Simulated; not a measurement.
## NbRh: spectral function in the small cell's zone

How much of the parent's band structure survives the superstructure in NbRh?

Method: DFT, r2SCAN, plane-wave PAW, default files, scalar-relativistic, in the first sound run; inputs show where later runs differ.

**1. Set-up**

Symmetry: Pmma, No. 51, orthorhombic system. The conventional cell has a = 4.510 Å, b = 2.813 Å, c = 4.808 Å, α = 90.00°, β = 90.00°, γ = 90.00°. Nearest to Rh lie 8 Nb at 2.74 to 2.83 Å and 4 Rh at 2.80 to 2.81 Å. Nb has 8 Rh at 2.74 to 2.83 Å and 4 Nb at 2.81 to 2.85 Å nearest. Farther neighbours are not listed.

Coordinates:

```cif
data_structure
_symmetry_space_group_name_H-M 'Pmma'
_symmetry_Int_Tables_number 51
_cell_length_a 4.5100
_cell_length_b 2.8130
_cell_length_c 4.8080
_cell_angle_alpha 90.000
_cell_angle_beta 90.000
_cell_angle_gamma 90.000
_cell_volume 61.00
loop_
_atom_site_label
_atom_site_type_symbol
_atom_site_symmetry_multiplicity
_atom_site_Wyckoff_symbol
_atom_site_fract_x
_atom_site_fract_y
_atom_site_fract_z
_atom_site_occupancy
Rh1 Rh 2 f 0.75000 0.50000 0.32800 1
Nb1 Nb 2 e 0.75000 0.00000 0.81800 1
```

**2. Effective bands**

The supercell folds the bands of 2 small cells together. Projecting each state on the small cell's wave vectors undoes that and gives the initial-state part of what angle-resolved photoemission maps, without matrix elements.

Contents of input.yaml:

```yaml
crystal:
  lattice:
    - [4.51, 0.0, 0.0]
    - [0.0, 2.813, 0.0]
    - [0.0, 0.0, 4.808]
  atoms:
    - { symbol: Rh, position: [0.75, 0.5, 0.328] }
    - { symbol: Rh, position: [0.25, 0.5, 0.672] }
    - { symbol: Nb, position: [0.75, 0.0, 0.818] }
    - { symbol: Nb, position: [0.25, 0.0, 0.182] }
kpoints:
  mp_grid: { grid: [8, 12, 8] }
  band_path:
    path:
      - [0.0, 0.0, 0.0]
      - [0.5, 0.0, 0.0]
      - [0.5, 0.5, 0.0]
      - [0.0, 0.5, 0.0]
      - [0.0, 0.0, 0.0]
      - [0.0, 0.0, 0.5]
      - [0.5, 0.0, 0.5]
      - [0.5, 0.5, 0.5]
      - [0.0, 0.5, 0.5]
      - [0.0, 0.0, 0.5]
    npoints: 5
scf:
  occupations: { method: fermi_dirac, width: 0.05 }
  n_extra_bands: 10
hamiltonian:
  xc: r2scan
  pseudopotentials: { kind: paw }
output:
  forces: true
  stress: true
  dos:
    projected: true
    de: 0.05
    e_range: [-30, 12]
    nscf_kmesh: { grid: [10, 16, 10] }
  fatbands: true
  eigenstates:
    kpoints:
      - [0.0, 0.0, 0.0]
      - [0.0, -0.04222167, -0.04111167]
      - [0.0, -0.08444333, -0.08222333]
      - [0.0, -0.126665, -0.123335]
      - [0.0, -0.16888667, -0.16444667]
      - [0.0, -0.21110833, -0.20555833]
      # [... 48 more points ...]
      - [-0.5, 0.35447, -0.07669167]
      - [-0.5, 0.326696, 0.006638]
    e_range: [-9.0, 4.0]
    unfold: { supercell_matrix: [[0, 0, -1], [-1, -1, 0], [-1, 1, 0]] }
```

Launch:

```sh
dft run input.yaml --threads 4 --pin off --max-ram 10240MiB --backend cpu --events-out ev --progress --plain --runs-dir out
```

Numbers of over 12 decimals in the logs are rounded to 6 here.

What it wrote:

```text
scf.n_extra_bands = 10 over 30 filled bands (N_el = 60.0): the run solves 40 bands
Engine: dft, x86_64-unknown-linux-gnu
Pseudopotentials: kind: paw
Pseudopotential: Rh, paw, valence charge 17, recommended cutoff 500 eV (meta_gga), Rh.paw
Pseudopotential: Nb, paw, valence charge 13, recommended cutoff 500 eV (meta_gga), Nb.paw
Functional definition: r2SCAN
  parameter k0 = 0.174
  parameter k1 = 0.065
  parameter a1 = 4.9479
  exchange = r2scan_x(k0 = k0, k1 = k1, a1 = a1)
  correlation = r2scan_c
Crystal: 4 atoms, lattice volume = 60.997 Å³
Basis set: ecut = 500 eV, 1555 PW (Γ), exchange–correlation on 144×96×144 points (64 copies of the dense FFT grid, shifted against one another)
Bands: 40, of which v1, the nominal top of the filled ones, is band 30 counted from 1 (29 counted from 0)
Symmetry: 8 space group operations
Space group: Pmma (ITA 51), of the structure as read, at distance tolerance 3.9e-5 Å
k-points: 175 of 768
Non-local potential: Rh, projectors of the file, l = 0: 3, l = 1: 2, l = 2: 2, l = 3: 1
Non-local potential: Nb, projectors of the file, l = 0: 3, l = 1: 2, l = 2: 2, l = 3: 1
PAW form: soft (Blöchl's): semilocal exchange-correlation on the pseudo side does not see the compensation charge
PAW frozen core: Rh, regenerated for the run's functional (the file was generated under x = pbe(κ = 0.804, μ = 0.219515), c = pbe(β = 0.066725))
PAW frozen core: Nb, regenerated for the run's functional (the file was generated under x = pbe(κ = 0.804, μ = 0.219515), c = pbe(β = 0.066725))
PAW one-centre angular grid: Rh, 590 points (default); XC on 160 Gauss nodes
PAW one-centre angular grid: Nb, 590 points (default); XC on 160 Gauss nodes
Initial density: superposition of atomic densities (neutral atoms: chi_scale 0, normalization atom), corrected by the library's trained network
Initial wavefunctions: pseudopotential atomic-orbital guess
Functional: x = r2scan, c = r2scan; τ floored in thin density (d = 2e-4 eV/Å³)
SCF iter   1: F=—  HF=-21959.436151 eV  |F-HF|=—  |Δ(HF+E_count)|=         —  Δρ=2.55e-2  dr2=7.93e-1  dr2_τ=7.59e-2  ethr=1.77e-3  ⟨swp⟩=5.6  Hψ=24643  notcnv=0  defer=206
preconditioner: auto → Kerker (q_TF=auto, 2.721 Å⁻¹)  [metal: Δε(μ)=0.002 eV  Ē_g=6.641 eV  σ=0.050 eV  W_gap=0.01  n_scr=20 (ndim 8)  ℏωp=25.2 eV  f_vac=0.000  D(μ)=5.02/eV (n_scr^D=66)]
SCF iter   2: F=—  HF=-21959.367782 eV  |F-HF|=—  |Δ(HF+E_count)|=   6.84e-2  Δρ=1.38e-2  dr2=9.93e-2  dr2_τ=5.07e-2  ethr=1.32e-3  ⟨swp⟩=2.0  Hψ=9607  notcnv=0  defer=379
SCF iter   3: F=—  HF=-21959.369262 eV  |F-HF|=—  |Δ(HF+E_count)|=   1.48e-3  Δρ=5.57e-3  dr2=1.05e-2  dr2_τ=4.39e-4  ethr=1.66e-4  ⟨swp⟩=2.4  Hψ=9890  notcnv=0  defer=379
SCF iter   4: F=—  HF=-21959.370341 eV  |F-HF|=—  |Δ(HF+E_count)|=   1.08e-3  Δρ=8.74e-4  dr2=3.16e-4  dr2_τ=3.98e-5  ethr=1.74e-5  ⟨swp⟩=2.6  Hψ=10861  notcnv=0  defer=379
SCF iter   5: F=—  HF=-21959.370444 eV  |F-HF|=—  |Δ(HF+E_count)|=   1.03e-4  Δρ=3.96e-4  dr2=1.68e-4  dr2_τ=1.65e-5  ethr=5.26e-7  ⟨swp⟩=2.2  Hψ=10992  notcnv=0  defer=379
SCF iter   6: F=—  HF=-21959.370440 eV  |F-HF|=—  |Δ(HF+E_count)|=   3.94e-6  Δρ=6.42e-5  dr2=2.49e-6  dr2_τ=1.18e-7  ethr=2.81e-7  ⟨swp⟩=1.2  Hψ=6767  notcnv=0  defer=379
SCF iter   7: F=—  HF=-21959.370442 eV  |F-HF|=—  |Δ(HF+E_count)|=   1.73e-6  Δρ=1.66e-5  dr2=2.09e-7  dr2_τ=1.71e-8  ethr=4.15e-9  ⟨swp⟩=2.0  Hψ=9116  notcnv=0  defer=379
SCF iter   8: F=-21959.370442 eV  HF=-21959.370442 eV  |F-HF|=2.62e-9  |Δ(HF+E_count)|=   7.78e-8  Δρ=4.27e-6  dr2=1.14e-8  dr2_τ=5.98e-10  ethr=1.67e-10  ⟨swp⟩=8.7  Hψ=24696  notcnv=0
SCF 1 converged in 8 iterations: F = -21959.370442 eV  dr2 = 1.14e-8
  greatest PAW one-centre occupation: 1.000 electrons in one spin orbital (limit 2), on the Nb atom at site 3 (counted from 0), in its partial waves of l = 0
NSCF: frozen V_eff on 46 k-points
NSCF: frozen V_eff on 324 k-points
[...]
SCF converged after 8 iterations
Free energy (F): -21959.370442 eV
Harris-Foulkes:  -21959.370442 eV  (|F-HF|=2.62e-9)
Internal energy: -21959.329658 eV  (E = F + TS)
E sigma→0 (E₀):  -21959.350050 eV
Entropy (-TS):   -0.040784 eV (-10.196 meV/atom)
Fermi energy:    20.854028 eV
--- Per-component energies (eV) ---
  E_band       = -340.286294
  E_kinetic    = 1940.300509
  E_local      = -4725.369914  (includes V_loc(G=0)·N_el)
  E_nonlocal   = 947.383315
  E_hartree    = 1648.539370
  E_xc         = -776.055944
  E_vxc        = -1106.981061  (∫ρ·V_xc dr)
  E_paw        = -13388.598951  (= ΣΔE_a)
  E_vpaw       = -765.695473  (= ΣTr[D̂ρ^β])
  E_aug_tail   = 0.001258  (compensation charges beyond the density's cutoff)
  E_vtau       = 73.000432  (kinetic-family band-sum trace: ∫τ·v_τ [+ j·A + Jᵃ·Aᵃ] dr)
  E_ewald      = -7604.404521
  E_core_change = -1.124780  (= ΣΔE_core)
  E_smearing   = -0.040784  (= −TS)
  E_closure    = 0.000000  (closes the sum)
  Σ components = -21959.370442   (vs F -21959.370442, Δ=0.00e0)
--- Forces (eV/Å), atoms counted from 1 ---
  atom   1  Rh     0.00000000    -0.00000000    -0.75049047
  atom   2  Rh     0.00000000     0.00000000     0.75049047
  atom   3  Nb     0.00000000    -0.00000000    -0.51975877
  atom   4  Nb     0.00000000     0.00000000     0.51975877
  max |Σ_I F_I| component: 1.11e-16 eV/Å
--- Stress (GPa, compression-positive) ---
        6.079069      -0.000000       0.000000
       -0.000000       3.051480      -0.000000
        0.000000      -0.000000      10.379765
  P = ⅓ Tr σ = 6.5034 GPa (65.034 kbar)
--- Band table (eV; the first three rows and the last of 175) ---
  k-point 0: bands = [... 26 lower, 19.1849, 19.4786, 20.2282, 20.6887, 20.7077, 21.1768, 22.3221, 24.0440, ... 6 higher]
  k-point 1: bands = [... 26 lower, 19.1716, 19.4387, 20.1666, 20.4493, 20.6351, 21.0904, 21.8263, 24.3832, ... 6 higher]
  k-point 2: bands = [... 26 lower, 19.3323, 19.3340, 19.8929, 20.0310, 20.4304, 20.8139, 21.3093, 24.0156, ... 6 higher]
  k-point 174: bands = [... 26 lower, 21.4896, 21.4896, 21.9369, 21.9369, 22.7600, 22.7600, 22.8593, 22.8593, ... 6 higher]
```

Wall time 13 s (4 threads of Intel Xeon 6975P-C (Granite Rapids), shared host); peak memory 0.92 GiB; 51 s of CPU time.

Numbers from this step:

| Item | Value |
| --- | --- |
| free energy | -21959.3704 eV |
| energy at zero smearing | -21959.3501 eV |
| smearing term TS | 0.04078 eV |
| Fermi energy | 20.85 eV |
| symmetry operations | 8 |
| pressure | 6.503 GPa |
| zero of energy | Fermi level |
| share of occupied states in no projected shell | 0.0108 of the occupied states in the window |
| DOS at the Fermi level | 4.090 states/eV/cell |

A(k,E), total over k along the path and E. Zero: Fermi level.

Values in eV⁻¹, 12 rows by 16 columns, each cell a mean:
```
0.80 0.57 0.55 0.10 0.50 0.83 0.79 0.64 0.72 1.00 0.95 1.10 1.21 0.53 0.16 0.27
0.24 0.51 1.28 0.84 0.70 0.61 0.59 0.74 0.15 0.27 1.01 1.20 1.22 1.31 1.31 0.75
0.78 0.83 0.68 0.59 0.53 0.57 0.44 0.77 0.88 1.17 0.66 0.64 0.77 1.23 1.41 0.88
1.74 1.89 0.87 1.02 0.60 0.47 0.86 0.92 1.80 1.04 0.37 0.49 1.20 1.15 0.70 0.79
1.41 0.75 0.75 0.96 0.97 0.88 1.24 1.37 1.38 1.78 2.13 1.42 0.77 0.83 0.85 0.61
2.28 1.73 1.55 1.08 1.32 1.39 0.98 1.71 2.04 2.37 2.54 2.05 1.18 0.25 0.32 1.25
0.65 1.43 0.87 0.72 1.16 1.78 1.41 1.23 0.85 0.53 0.55 1.30 1.57 0.41 0.39 1.79
0.14 0.62 1.13 0.92 1.50 1.45 2.41 1.28 0.20 0.18 0.40 0.68 1.18 1.52 1.54 1.63
0.87 0.87 1.50 1.73 1.06 0.73 0.35 0.73 0.89 0.81 1.06 1.52 1.23 1.63 1.60 0.57
0.23 0.56 0.12 0.17 0.07 0.06 0.05 0.41 0.29 0.29 0.71 0.20 0.08 0.21 0.23 0.06
0.78 0.17 0.03 0.04 0.03 0.03 0.03 0.06 0.69 0.77 0.14 0.04 0.03 0.04 0.04 0.03
0.10 0.03 0.02 0.02 0.02 0.02 0.02 0.02 0.07 0.10 0.03 0.02 0.02 0.02 0.02 0.02
```
Columns: k along the path (Å⁻¹) from 0 to 6.31 (not evenly spaced); rows upwards: E (eV) from -8.7 to 3.47.

The electronic bands at the labelled points (eV, zero at the Fermi level; # counts the bands kept):

```
          point    #11    #12    #13    #14    #15    #16   #17   #18
              Γ  -1.67  -1.38  -0.63  -0.17  -0.15   0.32  1.47  3.19
0.40 of the way  -1.57  -1.16  -0.79  -0.71   0.60   0.81  0.93  3.26
              X  -1.27  -1.27  -1.19  -1.19   1.12   1.12  1.81  1.81
0.40 of the way  -2.12  -2.12  -0.37  -0.37   0.65   0.65  1.59  1.59
              S  -1.07  -1.07  -0.86  -0.86   0.70   0.70  1.37  1.37
0.60 of the way  -1.71  -1.39  -0.96  -0.44   0.05   0.87  1.85  2.86
              Y  -2.02  -0.89  -0.68  -0.61  -0.23   0.79  2.04  2.87
0.40 of the way  -2.07  -1.84  -0.93  -0.84   0.15   1.48  1.67  2.48
              Γ  -1.67  -1.38  -0.63  -0.17  -0.15   0.32  1.47  3.19
0.60 of the way  -1.57  -1.45  -1.19  -0.89  -0.51  -0.15  0.34  2.71
              Z  -1.66  -1.63  -1.28  -1.07  -0.66  -0.31  0.14  1.79
0.40 of the way  -1.48  -1.34  -1.34  -1.27  -1.23  -0.16  0.79  1.69
              U  -1.60  -1.60  -1.16  -1.16  -0.97  -0.97  1.84  1.84
0.40 of the way  -1.75  -1.75  -0.78  -0.78   0.04   0.04  2.36  2.36
              R   0.64   0.64   1.08   1.08   1.91   1.91  2.00  2.00
0.60 of the way  -0.64   0.25   0.75   1.02   1.23   1.48  1.70  3.39
              T  -0.94  -0.61  -0.13   0.05   1.39   1.49  1.88  4.16
0.40 of the way  -2.04  -1.76  -0.35  -0.08   1.24   1.58  2.07  2.47
              Z  -1.66  -1.63  -1.28  -1.07  -0.66  -0.31  0.14  1.79
```

Of the projections kept (Rh s, Rh d, Nb s, Nb d, not projected), the largest for each band there; the rest of the weight can lie on other orbitals:

```
point        #11        #12        #13        #14        #15        #16                 #17        #18
    Γ  Rh d 0.88  Rh d 0.90  Nb d 0.64  Nb d 0.56  Nb d 0.69  Nb d 0.65  not projected 1.00  Nb d 0.87
    X  Rh d 0.95  Rh d 0.95  Nb d 0.79  Nb d 0.79  Nb d 0.49  Nb d 0.49           Nb d 0.58  Nb d 0.58
    S  Nb d 0.84  Nb d 0.84  Nb d 0.52  Nb d 0.52  Nb d 0.83  Nb d 0.83           Rh d 0.69  Rh d 0.69
    Y  Nb d 0.55  Nb d 0.69  Rh d 0.71  Rh d 0.57  Nb d 0.84  Rh d 0.60           Nb d 0.61  Rh s 0.58
    Γ  Rh d 0.88  Rh d 0.90  Nb d 0.64  Nb d 0.56  Nb d 0.69  Nb d 0.65  not projected 1.00  Nb d 0.87
    Z  Rh d 0.99  Rh d 0.47  Rh d 0.99  Nb d 0.69  Nb d 0.64  Nb d 0.68           Nb d 0.76  Nb d 0.82
```

Peaks of A(k,E) at the labelled points: for each region the eleven nearest the zero at most, each over 6 % of that point's highest, and the highest may be left out; weight and spread sum the levels within three half widths or 0.3 eV, so near peaks share levels. Peaks of the spectral function, the first 40 of 54 rows:

```csv
point,weight on,E (eV),A (1/eV),weight near the peak,rms spread of levels (eV)
Γ,total,-7.48,2.087,0.976,0
Γ,total,-5.56,2.122,1.047,0.107
Γ,total,-2.44,3.37,1.713,0.069
Γ,total,-1.72,4.066,2.52,0.162
Γ,total,-1.4,2.464,2.52,0.162
Γ,total,-0.62,2.252,0.912,0
Γ,total,-0.16,1.502,0.497,0.009
Γ,total,0.32,2.16,0.909,0
Γ,total,1.46,2.139,0.966,0
Γ,total,3.2,1.889,1.578,0.182
M,total,-5.44,2.319,1,0.006
M,total,-4.7,3.365,2,0.097
M,total,-3.02,1.277,1,0.208
M,total,-2.62,1.314,1,0.208
M,total,-1.94,1.427,1,0.148
M,total,-1.66,1.423,1,0.148
M,total,-0.94,1.409,1,0.164
M,total,-0.62,1.46,1,0.164
M,total,-0.08,1.729,1,0.089
M,total,1.44,2.03,1.5,0.212
M,total,1.88,1.321,0.999,0.193
K,total,-4.9,2.105,0.965,0.033
K,total,-3.62,4.478,2.26,0.072
K,total,-2.94,1.941,1.086,0.198
K,total,-2.52,1.363,1.712,0.36
K,total,-1.96,2.697,1.572,0.095
K,total,-0.84,1.619,0.747,0.033
K,total,0.08,0.475,0.173,0
K,total,1.34,1.529,0.681,0
K,total,1.98,0.623,0.683,0.168
K,total,2.36,1.263,0.683,0.168
K,total,3.34,2.187,1.317,0.087
A,total,-5.62,3.559,2.038,0.144
A,total,-4.08,0.889,0.363,0
A,total,-2.36,6.925,3.367,0.032
A,total,-1.22,4.887,2.372,0.037
A,total,1.12,1.148,0.45,0
A,total,1.82,3.243,1.483,0
A,total,2.94,2.374,1.088,0
L,total,-5.48,3.943,2,0.045
```

The DOS has structure finer than the step of the table below, so its rows give means over 0.5 eV, whole bins alone (the curve runs from -8.93 to 3.88 eV). Peaks (eV: height): total -4.72: 7.21, -3.92: 7.14, -3.23: 6.24, -2.02: 6.49; Rh 4d -3.92: 4.97, -3.23: 4.38, -2.52: 4.45, -2.02: 4.75; Nb 4d -0.33: 2.91, 1.98: 2.45, 2.58: 2.66, 3.17: 2.87; Nb 5s -5.22: 0.615, -3.92: 0.308, -0.72: 0.185; Rh 5s -5.22: 0.584, -2.02: 0.214, -0.93: 0.162, 3.27: 0.223.

* holds the states left over by the projection beside any projected weight of its own, shared among the starred shells. DOS against E, zero at the Fermi level; means over each step; values in states/eV/cell:

| E (eV) | total | Rh 4d | Nb 4d | Nb 5s | Rh 5s | Nb 5p* | Rh 5p* |
| --- | --- | --- | --- | --- | --- | --- | --- |
| -8.0 | 0 | 0 | 0 | 0 | 0 | 0 | 0 |
| -7.5 | 0.0267 | 3.2e-5 | 5.5e-5 | 0.0168 | 0.00969 | 1.2e-4 | 6.5e-5 |
| -7.0 | 0.164 | 7.0e-4 | 1.0e-3 | 0.0996 | 0.0605 | 0.00167 | 8.1e-4 |
| -6.5 | 0.282 | 0.00441 | 0.00533 | 0.159 | 0.106 | 0.00482 | 0.00221 |
| -6.0 | 0.446 | 0.0224 | 0.0227 | 0.219 | 0.168 | 0.00993 | 0.00428 |
| -5.5 | 2.38 | 0.950 | 0.690 | 0.351 | 0.357 | 0.0237 | 0.0103 |
| -5.0 | 6.11 | 3.30 | 1.76 | 0.481 | 0.486 | 0.0515 | 0.0237 |
| -4.5 | 5.60 | 3.42 | 1.52 | 0.342 | 0.238 | 0.0473 | 0.0270 |
| -4.0 | 5.73 | 3.92 | 1.33 | 0.229 | 0.156 | 0.0538 | 0.0370 |
| -3.5 | 5.14 | 3.65 | 1.12 | 0.152 | 0.120 | 0.0571 | 0.0385 |
| -3.0 | 4.79 | 3.43 | 1.03 | 0.114 | 0.115 | 0.0594 | 0.0388 |
| -2.5 | 5.39 | 3.96 | 1.11 | 0.0987 | 0.139 | 0.0530 | 0.0385 |
| -2.0 | 5.85 | 4.17 | 1.24 | 0.129 | 0.185 | 0.0674 | 0.0534 |
| -1.5 | 4.32 | 2.60 | 1.34 | 0.144 | 0.140 | 0.0549 | 0.0512 |
| -1.0 | 3.72 | 1.67 | 1.68 | 0.137 | 0.126 | 0.0540 | 0.0542 |
| -0.5 | 3.98 | 1.14 | 2.40 | 0.177 | 0.110 | 0.0751 | 0.0757 |
| 0.0 | 4.21 | 1.01 | 2.74 | 0.168 | 0.107 | 0.0985 | 0.0939 |
| 0.5 | 3.09 | 0.825 | 1.91 | 0.113 | 0.0772 | 0.0869 | 0.0830 |
| 1.0 | 2.42 | 0.786 | 1.39 | 0.0630 | 0.0546 | 0.0626 | 0.0584 |
| 1.5 | 2.79 | 0.891 | 1.67 | 0.0441 | 0.0712 | 0.0577 | 0.0529 |
| 2.0 | 3.33 | 0.916 | 2.14 | 0.0624 | 0.0973 | 0.0571 | 0.0562 |
| 2.5 | 3.15 | 0.624 | 2.21 | 0.0740 | 0.110 | 0.0661 | 0.0658 |
| 3.0 | 3.39 | 0.558 | 2.43 | 0.102 | 0.197 | 0.0507 | 0.0486 |
| 3.5 | 3.91 | 0.625 | 2.91 | 0.106 | 0.158 | 0.0543 | 0.0526 |

Sums over each group's atoms; a table of it gives point samples, which can step over narrow peaks. The DOS of the group by E, zero at the Fermi level; values in states/eV:

| E (eV) | Rh1: Rh 4d | Nb3: Nb 4d | Nb3: Nb 5s | Rh1: Rh 5s |
| --- | --- | --- | --- | --- |
| -8.0 | 0 | 0 | 0 | 0 |
| -7.5 | 8.3e-6 | 1.4e-5 | 0.00591 | 0.00337 |
| -7.0 | 6.4e-4 | 9.3e-4 | 0.101 | 0.0612 |
| -6.5 | 0.00405 | 0.00501 | 0.160 | 0.106 |
| -6.0 | 0.0203 | 0.0205 | 0.218 | 0.166 |
| -5.5 | 0.842 | 0.669 | 0.319 | 0.344 |
| -5.0 | 3.30 | 1.77 | 0.475 | 0.488 |
| -4.5 | 3.31 | 1.47 | 0.354 | 0.218 |
| -4.0 | 3.95 | 1.31 | 0.218 | 0.151 |
| -3.5 | 3.26 | 0.909 | 0.129 | 0.106 |
| -3.0 | 3.51 | 1.05 | 0.122 | 0.121 |
| -2.5 | 4.27 | 1.21 | 0.103 | 0.151 |
| -2.0 | 4.31 | 1.24 | 0.130 | 0.194 |
| -1.5 | 2.59 | 1.38 | 0.153 | 0.144 |
| -1.0 | 1.77 | 1.72 | 0.134 | 0.130 |
| -0.5 | 1.12 | 2.32 | 0.176 | 0.108 |
| 0.0 | 0.989 | 2.77 | 0.168 | 0.108 |
| 0.5 | 0.791 | 1.81 | 0.108 | 0.0744 |
| 1.0 | 0.792 | 1.36 | 0.0637 | 0.0556 |
| 1.5 | 0.900 | 1.67 | 0.0447 | 0.0740 |
| 2.0 | 0.980 | 2.27 | 0.0664 | 0.104 |
| 2.5 | 0.679 | 2.39 | 0.0805 | 0.114 |
| 3.0 | 0.554 | 2.41 | 0.103 | 0.206 |
| 3.5 | 0.609 | 2.77 | 0.0965 | 0.144 |

This run's widths, added to any smearing of the DOS itself: Gaussian 0.35 eV, Lorentzian 0.1 eV plus 0.08 an eV of depth. Table of intensity by binding energy, zero at the Fermi level; values in % of the maximum within 13 eV:

| binding energy (eV) | 21.2 eV | 150 eV | 250 eV | 1486.7 eV | 5950 eV |
| --- | --- | --- | --- | --- | --- |
| -1.0 | 2.49 | 2.26 | 2.10 | 1.99 | 2.03 |
| -0.5 | 5.12 | 4.42 | 3.96 | 3.64 | 3.66 |
| 0.0 | 50.6 | 39.8 | 32.9 | 27.9 | 27.4 |
| 0.5 | 86.2 | 69.6 | 59.0 | 51.3 | 51.1 |
| 1.0 | 78.2 | 68.7 | 62.4 | 58.0 | 58.2 |
| 1.5 | 83.4 | 79.3 | 76.6 | 74.7 | 75.1 |
| 2.0 | 99.8 | 99.8 | 99.8 | 99.7 | 99.8 |
| 2.5 | 93.0 | 93.7 | 94.3 | 94.6 | 94.1 |
| 3.0 | 87.0 | 87.4 | 87.7 | 87.8 | 87.6 |
| 3.5 | 91.7 | 91.8 | 91.7 | 91.7 | 92.0 |
| 4.0 | 94.2 | 93.6 | 92.6 | 92.2 | 94.0 |
| 4.5 | 90.5 | 88.4 | 85.7 | 84.6 | 89.2 |
| 5.0 | 80.3 | 78.0 | 74.0 | 72.8 | 81.2 |
| 5.5 | 40.1 | 39.2 | 36.3 | 35.8 | 44.3 |
| 6.0 | 13.1 | 13.7 | 12.3 | 12.4 | 18.6 |
| 6.5 | 5.91 | 6.55 | 5.77 | 6.01 | 10.3 |
| 7.0 | 3.48 | 3.91 | 3.44 | 3.61 | 6.23 |
| 7.5 | 2.34 | 2.50 | 2.28 | 2.34 | 3.52 |
| 8.0 | 1.70 | 1.75 | 1.63 | 1.64 | 2.15 |
| 8.5 | 1.31 | 1.32 | 1.25 | 1.25 | 1.54 |

(Continued in part 2 of 2.)

[Logs are printed without paths, hosts, clocks, repeated set-up lines and the standing remarks that a program may print on its own settings, such as how far it seeks lower states.]

[Hosts, paths, dates, database ids (printed as entryN), source tags and the programs' standing remarks are cut or masked in the printed files.]

[Maps of the electrostatic potential energy from the program leave out the sawtooth potential of an applied field or a dipole correction, so their vacuum need not be flat; work functions include it.]
